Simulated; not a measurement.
# FeAs2 (Lollingite): the dielectric response by several routes, part 2 of 2

How strongly does FeAs2 (Lollingite) screen? Routes: perturbation theory, a sum over states and the RPA step of G0W0.

Linear response on LDA, plane waves, PAW. Known limits of the many-body steps: not at the basis limit; mesh may overstate the screening; no spin polarisation; d states lean on the start; no spin-orbit coupling; coarse k mesh.

So far. Step 2 (Response to a homogeneous field): One over ε∞ averages 0.03, well under the quarter of exact exchange in PBE0, which by this rule of thumb may open the gap too far. Step 3 (Independent-particle spectrum): The sum gives ε∞ = 28.96, 42.31 and 26.35 without local fields.

In doubt: one-shot GW on d or f shells is unsure (step 4), so the values of those runs are not to be relied on.

## 3. Independent-particle spectrum (continued)

Level of this step: independent-particle optics on LDA, plane waves, PAW.

Independent particles, no local fields, Gaussian width 0.2 eV. The ε₁ by photon energy:

```tsv
photon energy (eV)	xx	yy	zz
0.0	28.9	42.2	26.3
0.5	31.6	50.3	29.7
1.0	35.3	25.0	23.9
1.5	30.4	29.0	25.5
2.0	30.8	25.3	27.6
2.5	20.2	7.87	36.3
3.0	6.07	3.41	25.6
3.5	3.58	-0.760	-2.60
4.0	-1.03	-1.98	-11.9
4.5	-2.73	-5.29	-11.3
5.0	-7.41	-7.59	-10.2
5.5	-10.5	-8.01	-9.16
6.0	-9.02	-5.98	-7.56
6.5	-6.06	-3.70	-5.05
7.0	-4.24	-1.46	-3.28
7.5	-3.98	-2.20	-2.79
8.0	-3.28	-2.88	-2.19
8.5	-3.20	-2.83	-1.93
9.0	-3.01	-2.38	-1.48
9.5	-3.11	-2.61	-1.93
10.0	-3.14	-2.62	-1.75
10.5	-2.73	-2.49	-1.91
11.0	-2.35	-2.36	-1.70
11.5	-2.27	-2.04	-1.77
12.0	-1.96	-1.83	-1.50
12.5	-1.73	-1.81	-1.51
13.0	-1.60	-1.61	-1.38
13.5	-1.38	-1.41	-1.35
14.0	-1.26	-1.29	-1.23
14.5	-1.13	-1.18	-1.18
15.0	-1.07	-1.10	-1.11
15.5	-0.969	-0.986	-0.922
16.0	-0.874	-0.886	-0.831
16.5	-0.737	-0.764	-0.751
17.0	-0.607	-0.657	-0.686
17.5	-0.481	-0.546	-0.561
18.0	-0.402	-0.444	-0.476
18.5	-0.345	-0.369	-0.391
19.0	-0.302	-0.305	-0.323
19.5	-0.225	-0.241	-0.238
20.0	-0.157	-0.188	-0.180
20.5	-0.0909	-0.121	-0.106
21.0	-0.0336	-0.0650	-0.0345
21.5	0.0180	-0.00111	0.0298
22.0	0.0638	0.0555	0.0852
22.5	0.112	0.115	0.120
23.0	0.159	0.158	0.154
23.5	0.199	0.189	0.194
24.0	0.237	0.221	0.231
24.5	0.272	0.260	0.264
25.0	0.302	0.296	0.291
```

## 4. RPA screening from the G0W0 run

G0W0 replaces the xc potential by the self-energy, built once from these orbitals. Only a window of levels is corrected, while the sums run over the empty bands that the input names.

This step: G0W0 on LDA, plane waves, PAW.

The input, input.yaml:

```yaml
crystal:
  lattice:
    - [5.3012, 0.0, 0.0]
    - [0.0, 5.9858, 0.0]
    - [0.0, 0.0, 2.8822]
  atoms:
    - { symbol: Fe, position: [0.0, 0.0, 0.0] }
    - { symbol: Fe, position: [0.5, 0.5, 0.5] }
    - { symbol: As, position: [0.1763, 0.3624, 0.0] }
    - { symbol: As, position: [0.8237, 0.6376, 0.0] }
    - { symbol: As, position: [0.6763, 0.1376, 0.5] }
    - { symbol: As, position: [0.3237, 0.8624, 0.5] }
kpoints:
  mp_grid: { grid: [4, 4, 6] }
hamiltonian:
  xc: lda
scf:
  occupations: { method: fixed }
gw:
  n_empty_bands: 724
  ecut_chi: 230.0
  qp_bands: [v2, c2]
  qp_kpoints: band_edges
  screening: { model: contour_deformation }
```

Started as:

```bash
$ dft run input.yaml --threads 3 --pin off --max-ram 92160MiB --backend cuda --events-out ev --progress --plain --runs-dir out --devices 1 --max-vram 13GiB  # rebuilt from the run's record
```

Numbers of over 12 decimals in the logs are rounded to 6 here.

Output:

```text
GPUs: using 1 of 1 available (devices: 1).
[...]
GPU FFT provider: cuFFT
GPU libraries: cuBLAS 13.8.2, cuFFT 12.4.0, cuSOLVER 12.3.4
Crystal: 6 atoms, lattice volume = 91.458 Å³
Basis set: ecut = 420 eV, 1781 PW (Γ)
Bands: 56, of which v1, the nominal top of the filled ones, is band 46 counted from 1 (45 counted from 0)
Symmetry: 8 space group operations
[...]
k-points: 36 of 96
[...]
14    45     13.6061   -33.1406     5.2618   -28.6341  0.5962    14.3299    14.3613  root ?
[...]
35    45     14.2046   -22.5429     2.1327   -20.5693  0.7067    14.3629    14.3637  root
    35    46     14.2046   -22.5429     2.1327   -20.5693  0.7067    14.3629    14.3637  root
    35    47     14.7983   -25.4952    -4.3779   -30.7293  0.6171    15.6788    15.6545  root
    35    48     14.7983   -25.4952    -4.3779   -30.7293  0.6171    15.6788    15.6545  root
[key lines of the parts left out:]
SCF converged after 9 iterations
Free energy (F): -27936.816318 eV
Fermi energy:    14.240246 eV
```

Elapsed: 4.8 min, on 1 × NVIDIA H100 80GB HBM3 (shared by 6 runs) with 3 threads of AMD EPYC 7R13 (Zen 3), shared host; peak memory 5.4 GiB.

Numbers from this step:

```
bands summed                                 : 770
RPA ε∞ on this mesh (eigenvalues)            : 25.89, 28.44, 41.29
plane waves in the screening matrix          : 757
G0W0 gap on the mesh                         : 0.3436 eV
k of the valence top                         : 0, 0, 0
k of the conduction bottom                   : 0, 0, 0.1667
starting gap on the mesh                     : 0.2540 eV
least direct G0W0 gap on the computed points : 0.5977 eV
```

The gap on the mesh goes from 0.25 eV to 0.34 eV, a correction of +0.09 eV, though a band edge has moved to another state.

Mean over the mesh in bins of 0.25 1/Å. Static inverse dielectric function, diagonal against length of q+G:

```tsv
length of q+G (Å⁻¹)	static inverse dielectric function, diagonal
0.31	0.0548
0.51	0.0870
0.77	0.147
1.02	0.212
1.25	0.280
1.51	0.358
1.76	0.430
2.00	0.497
2.25	0.561
2.51	0.618
2.76	0.667
3.01	0.711
3.26	0.750
3.50	0.784
3.74	0.815
4.25	0.871
4.50	0.893
4.76	0.910
5.01	0.924
5.25	0.935
5.50	0.944
5.75	0.951
6.00	0.958
6.25	0.963
6.50	0.968
6.75	0.972
7.00	0.976
7.25	0.979
7.50	0.982
7.70	0.984
```

## 5. The values together

Times are wall times on 1 × NVIDIA H100 80GB HBM3 (shared by 6 runs) with 3 threads of AMD EPYC 7R13 (Zen 3), shared host, good to a factor of about two.

```tsv
method	mesh	ε∞, low	middle	high	mean	time
perturbation theory (local fields and xc kernel)	4×4×8 (response on 1024 points)	25.54	28.23	40.77	31.52	85 s
sum over states (no local fields)	4×4×8	26.35	28.96	42.31	32.54	57 s
RPA with local fields, on the GW mesh	4×4×6	25.89	28.44	41.29	31.87	4.8 min
```

## 6. Outcome

| Item | Value |
| --- | --- |
| perturbation theory (local fields and xc kernel) | 25.54, 28.23, 40.77 |
| sum over states (no local fields) | 26.35, 28.96, 42.31 |
| RPA with local fields, on the GW mesh | 25.89, 28.44, 41.29 |

In words: Mean Born effective charge: Fe1 -6.59, As3 3.29 e. The ε₂ (xx) has its highest peak at 2.7 eV. The loss function (xx) has its highest peak at 21.7 eV. The sum without local fields gives 32.54 in the mean against 31.52 by perturbation theory; local fields lower ε∞ and the xc kernel gives part of it back, though the sum also carries the error of its own mesh. The RPA values on the 4×4×6 mesh average 1.01 times those of perturbation theory (means 31.87 and 31.52, which can hide unlike anisotropies). Without the xc kernel RPA should lie a little lower; it lies higher here. Perturbation theory sums its response on a denser mesh of its own, so the coarser sum of the GW run is the likely cause. LDA usually puts the gap too low, which tends to raise ε∞. Ions are clamped, so the lattice part of the static constant is not in these numbers.

[Paths, hosts, dates, memory and timing lines, banners, echoed tables and standing remarks are left out of the program output.]

[Logs are printed without paths, hosts, clocks, repeated set-up lines and the standing remarks that a program may print on its own settings, such as how far it seeks lower states.]

[Runs of the session that timed out or met a known fault of the program may be left out.]

[Cells called generated may have been cut or substituted from an entry of the Crystallography Open Database or the Materials Project.]

[Hosts, paths, dates, database ids (printed as entryN), source tags and the programs' standing remarks are cut or masked in the printed files.]
